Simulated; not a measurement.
**K2S: what the settings do to the optical spectrum**

How far do the settings move the optical read-outs of K2S?

Calculated with an electronic-structure code; DFT, PBE, plane-wave PAW, default files, scalar-relativistic, independent-particle optical response without local fields.

Report form: the programs' logs are mostly left out.

## (1) Starting point

It takes space group Fm-3m (No. 225, cubic). Conventional cell: a = 7.391 Å, b = 7.391 Å, c = 7.391 Å, α = 90.00°, β = 90.00°, γ = 90.00°. Nearest to K lie 4 S at 3.20 Å. Nearest to S lie 8 K at 3.20 Å. Farther neighbours and most contacts between anions are not listed.

## (2) Spectrum

The spectrum is a sum over vertical transitions between filled and empty bands at the fixed density, so many empty bands are needed.

Input file input.yaml:

```yaml
crystal:
  lattice:
    - [0.0, 3.6955, 3.6955]
    - [3.6955, 0.0, 3.6955]
    - [3.6955, 3.6955, 0.0]
  atoms:
    - { symbol: K, position: [0.75, 0.75, 0.75] }
    - { symbol: K, position: [0.25, 0.25, 0.25] }
    - { symbol: S, position: [0.0, 0.0, 0.0] }
kpoints:
  mp_grid: { grid: [5, 5, 5] }
scf:
  occupations: { method: fixed }
hamiltonian:
  xc: pbe
  pseudopotentials: { kind: paw }
output:
  optics:
    e_range: [0, 22]
    de: 0.05
    sigma: 0.1
    nscf_kmesh: { grid: [8, 8, 8] }
    bands: { spectra_wanted_up_to: 22 }
```

Run with:

```bash
$ dft run input.yaml --threads 4 --pin off --max-ram 8192MiB --backend cpu --events-out ev --progress --plain --runs-dir out
```

It took 10 s on 4 threads of Arm Neoverse V1, shared host; peak memory 0.85 GiB.

This step gave:

```
electronic dielectric constant ε∞, mean over x, y and z (by symmetry where fewer were run)                                                          : 3.504
absorption onset, first axis (α over 10⁴ cm⁻¹, or the direct gap if that lies higher)                                                               : 2.598 eV
main peak of Im epsilon, first axis                                                                                                                 : 5.507 eV
centre of weight of the strongest loss peak in the window                                                                                           : 9.773 eV
photocurrent from vertical transitions in a film 500 nm thick on a perfect mirror (two passes), AM1.5G, no front reflection, all carriers collected : 4.903 mA/cm²
least direct gap on the mesh                                                                                                                        : 2.598 eV
bands summed                                                                                                                                        : 60
spectra valid up to                                                                                                                                 : 27.50 eV
program's estimate of the k-sum error in Im epsilon                                                                                                 : 0.16 %
electrons in the f-sum                                                                                                                              : 18.30
```

The Im ε, any direction has structure finer than the step of the table below, so its rows give means over 0.5 eV, whole bins alone (the curve runs from 0 to 22 eV). Peaks (eV: height): 4.30: 5.76, 5.50: 7.32, 8.55: 4.37, 11.90: 1.52, 18.05: 2.13, 20.85: 2.58.

Table of Im ε, any direction by photon energy; means over each step:

```
photon energy (eV)  Im ε, any direction
               2.0                    0
               2.5                0.155
               3.0                0.997
               3.5                 1.68
               4.0                 3.70
               4.5                 2.85
               5.0                0.409
               5.5                 5.77
               6.0                 4.75
               6.5                 2.72
               7.0                 1.29
               7.5                 2.08
               8.0                 2.51
               8.5                 3.75
               9.0                 1.54
               9.5                0.688
              10.0                0.445
              10.5                0.301
              11.0                0.323
              11.5                 1.09
              12.0                 1.23
              12.5                0.876
              13.0                0.951
              13.5                0.623
              14.0                0.331
              14.5                0.369
              15.0                0.230
              15.5                0.176
              16.0                0.142
              16.5                0.481
              17.0                0.392
              17.5                0.191
              18.0                 1.55
              18.5                 1.55
              19.0                 1.07
              19.5                0.860
              20.0                 1.76
              20.5                 1.60
              21.0                 2.19
              21.5                0.900
```

## (3) Sum at the mesh points, 8×8×8

Without k·p interpolation the sum runs over the mesh points alone, as most programs do it; it is cheaper and noisier.

input.yaml: that of step 2 with these lines changed.

```diff
@@ -22,2 +22,3 @@
     nscf_kmesh: { grid: [8, 8, 8] }
+    kdotp_interpolation: "off"
     bands: { spectra_wanted_up_to: 22 }
```

The job ended after 4 s (4 threads; peak memory 0.41 GiB; 14 s of CPU time).

This step gave:

- centre of weight of the strongest loss peak in the window: 9.778 eV

The sum runs over mesh points 0.18 Å⁻¹ apart with no interpolation, so peaks are partly noise of the mesh and static values carry its error.

The Im ε has structure finer than the step of the table below, so its rows give means over 1 eV, whole bins alone (the curve runs from 0 to 22 eV). Peaks (eV: height): base run 4.3: 5.76, 5.5: 7.32, 8.6: 4.37, 11.9: 1.52, 18.1: 2.13, 20.9: 2.58; sum at the mesh points, 8×8×8 3.5: 3.21, 4.0: 5.30, 4.3: 6.17, 5.5: 6.84, 7.7: 2.75, 8.4: 4.44, 20.9: 2.77.

The runs together. Im ε against photon energy; means over each step:

```
photon energy (eV)  base run  sum at the mesh points, 8×8×8
                 1         0                              0
                 2    8.9e-4                        0.00487
                 3     0.912                          0.883
                 4      3.48                           3.49
                 5      1.80                           1.82
                 6      4.78                           4.78
                 7      1.67                           1.68
                 8      2.79                           2.80
                 9      1.85                           1.83
                10     0.474                          0.458
                11     0.461                          0.484
                12      1.16                           1.15
                13     0.863                          0.877
                14     0.391                          0.390
                15     0.247                          0.252
                16     0.194                          0.192
                17     0.383                          0.380
                18      1.19                           1.19
                19      1.11                           1.12
                20      1.52                           1.53
                21      1.77                           1.75
```

ε∞ stays at 3.50, the least direct gap stays at 2.60 eV and the centre of weight of the strongest loss peak hardly moves (9.773 to 9.778 eV), in 41 % of the base run's time.

## (4) Norm-conserving files

Against step 2, at the same geometry, the potentials and the cutoff change.

Another family of potentials for the same physics.

This step: DFT, PBE, plane waves, norm-conserving files, scalar-relativistic, independent-particle optical response without local fields.

input.yaml: that of step 3 with these lines changed.

```diff
@@ -15,3 +15,3 @@
   xc: pbe
-  pseudopotentials: { kind: paw }
+  pseudopotentials: { kind: nc }
 output:
@@ -22,3 +22,2 @@
     nscf_kmesh: { grid: [8, 8, 8] }
-    kdotp_interpolation: "off"
     bands: { spectra_wanted_up_to: 22 }
```

The cutoff isn't typed and follows the default for these files.

It took 18 s on 4 threads; peak memory 1.2 GiB.

This step gave:

```
electronic dielectric constant ε∞, mean over x, y and z (by symmetry where fewer were run)                                                          : 3.512
absorption onset, first axis (α over 10⁴ cm⁻¹, or the direct gap if that lies higher)                                                               : 2.597 eV
centre of weight of the strongest loss peak in the window                                                                                           : 9.763 eV
photocurrent from vertical transitions in a film 500 nm thick on a perfect mirror (two passes), AM1.5G, no front reflection, all carriers collected : 4.908 mA/cm²
least direct gap on the mesh                                                                                                                        : 2.597 eV
spectra valid up to                                                                                                                                 : 27.51 eV
program's estimate of the k-sum error in Im epsilon                                                                                                 : 0.17 %
electrons in the f-sum                                                                                                                              : 18.67
```

The Im ε has structure finer than the step of the table below, so its rows give means over 1 eV, whole bins alone (the curve runs from 0 to 22 eV). Peaks (eV: height): base run 4.3: 5.76, 5.5: 7.32, 8.6: 4.37, 11.9: 1.52, 18.1: 2.13, 20.9: 2.58; norm-conserving files 4.3: 5.76, 5.5: 7.30, 8.6: 4.38, 11.9: 1.54, 18.1: 2.15, 20.9: 2.64.

The runs together. Im ε against photon energy; means over each step:

```
photon energy (eV)  base run  norm-conserving files
                 1         0                      0
                 2    8.9e-4                 9.1e-4
                 3     0.912                  0.910
                 4      3.48                   3.47
                 5      1.80                   1.79
                 6      4.78                   4.78
                 7      1.67                   1.68
                 8      2.79                   2.80
                 9      1.85                   1.86
                10     0.474                  0.476
                11     0.461                  0.465
                12      1.16                   1.17
                13     0.863                  0.876
                14     0.391                  0.399
                15     0.247                  0.252
                16     0.194                  0.195
                17     0.383                  0.389
                18      1.19                   1.20
                19      1.11                   1.13
                20      1.52                   1.55
                21      1.77                   1.82
```

ε∞ goes from 3.50 to 3.51, the least direct gap stays at 2.60 eV, the onset stays at 2.60 eV and the main peak stays at 5.51 eV, at 1.9 times the base run's time.

## (5) All-electron LAPW

The same functional with all electrons and no frozen core.

This step: DFT, PBE, all-electron LAPW, scalar-relativistic, independent-particle optical response without local fields.

input.yaml: that of step 4 with these lines changed.

```diff
@@ -15,3 +15,3 @@
   xc: pbe
-  pseudopotentials: { kind: nc }
+  pseudopotentials: { kind: all_electron, lapw: {} }
 output:
```

Elapsed: 9.3 s, on 4 threads; peak memory 0.4 GiB.

Numbers from this step:

| Quantity | Value |
| --- | --- |
| electronic dielectric constant ε∞, mean over x, y and z (by symmetry where fewer were run) | 3.496 |
| centre of weight of the strongest loss peak in the window | 9.785 eV |
| bands summed | 65 |
| spectra valid up to | 28.29 eV |
| electrons in the f-sum | 19.17 |

The sum runs over mesh points 0.18 Å⁻¹ apart with no interpolation, so peaks are partly noise of the mesh and static values carry its error.

The Im ε has structure finer than the step of the table below, so its rows give means over 0.5 eV, whole bins alone (the curve runs from 0 to 22 eV). Peaks (eV: height): base run 4.30: 5.76, 5.50: 7.32, 8.55: 4.37, 11.90: 1.52, 18.05: 2.13, 20.85: 2.58; all-electron LAPW 3.55: 3.21, 4.00: 5.30, 4.30: 6.17, 5.45: 6.84, 7.70: 2.75, 8.45: 4.44, 20.90: 2.77.

The runs together. The Im ε by photon energy; means over each step:

```
photon energy (eV)  base run  all-electron LAPW
               2.0         0                  0
               2.5     0.155              0.111
               3.0     0.997              0.963
               3.5      1.68               1.84
               4.0      3.70               3.62
               4.5      2.85               2.86
               5.0     0.409              0.405
               5.5      5.77               5.77
               6.0      4.75               4.73
               6.5      2.72               2.77
               7.0      1.29               1.24
               7.5      2.08               2.13
               8.0      2.51               2.51
               8.5      3.75               3.67
               9.0      1.54               1.63
               9.5     0.688              0.632
              10.0     0.445              0.460
              10.5     0.301              0.351
              11.0     0.323              0.251
              11.5      1.09               1.12
              12.0      1.23               1.21
              12.5     0.876              0.941
              13.0     0.951              0.898
              13.5     0.623              0.639
              14.0     0.331              0.328
              14.5     0.369              0.375
              15.0     0.230              0.231
              15.5     0.176              0.165
              16.0     0.142              0.146
              16.5     0.481              0.486
              17.0     0.392              0.388
              17.5     0.191              0.193
              18.0      1.55               1.56
              18.5      1.55               1.54
              19.0      1.07               1.08
              19.5     0.860              0.845
              20.0      1.76               1.74
              20.5      1.60               1.62
              21.0      2.19               2.22
              21.5     0.900              0.901
```

ε∞ stays at 3.50, the least direct gap stays at 2.60 eV and the centre of weight of the strongest loss peak hardly moves (9.773 to 9.785 eV), at about the same cost. This run lacks the estimate for the higher bands; the summed bands alone gave 3.50 in the other. Part of this change is the error of a sum at mesh points without interpolation, not the method.

## (6) Cost and result

Times are for 4 threads of Arm Neoverse V1, shared host. The runs compared:

```
no.                                              run  electronic dielectric constant ε∞, mean over x, y and z (by symmetry where fewer were run)  centre of weight of the strongest loss peak in the window (eV)  least direct gap on the mesh (eV)   time  memory (GiB)
  1                                         spectrum                                                                                       3.504                                                           9.773                              2.598   10 s          0.85
  2  sum at the mesh points, 8×8×8 (k not converged)                                                                                       3.504                                                           9.778                              2.598    4 s          0.41
  3                            norm-conserving files                                                                                       3.512                                                           9.763                              2.597   18 s           1.2
  4              all-electron LAPW (k not converged)                                                                                       3.496                                                           9.785                              2.597  9.3 s          0.40
```

## (7) What came out

- electronic dielectric constant ε∞, mean over x, y and z (by symmetry where fewer were run) (independent particles): 3.50
- absorption onset, first axis (α over 10⁴ cm⁻¹, or the direct gap if that lies higher): 2.60 eV
- main peak of Im epsilon, first axis: 5.51 eV
- centre of weight of the strongest loss peak in the window, first axis: 9.77 eV
- photocurrent from vertical transitions in a film 500 nm thick on a perfect mirror (two passes), AM1.5G, no front reflection, all carriers collected: 4.90 mA/cm²

What this shows: ε∞ changes by under 1 % in “norm-conserving files”, “all-electron LAPW” and “sum at the mesh points, 8×8×8”. Absorption passes 10⁴ cm⁻¹ from the direct gap on, 2.60 eV, inside the visible range. Excitons and phonon-assisted transitions are missing, and so are local fields; PBE gaps are as a rule too small, which pulls the onset down and ε∞ up. In the base run ε includes the program's bounded estimate of what the bands above those summed add.

[Logs are printed without paths, hosts, clocks, repeated set-up lines and the standing remarks that a program may print on its own settings, such as how far it seeks lower states.]

[Hosts, paths, dates, database ids (printed as entryN), source tags and the programs' standing remarks are cut or masked in the printed files.]
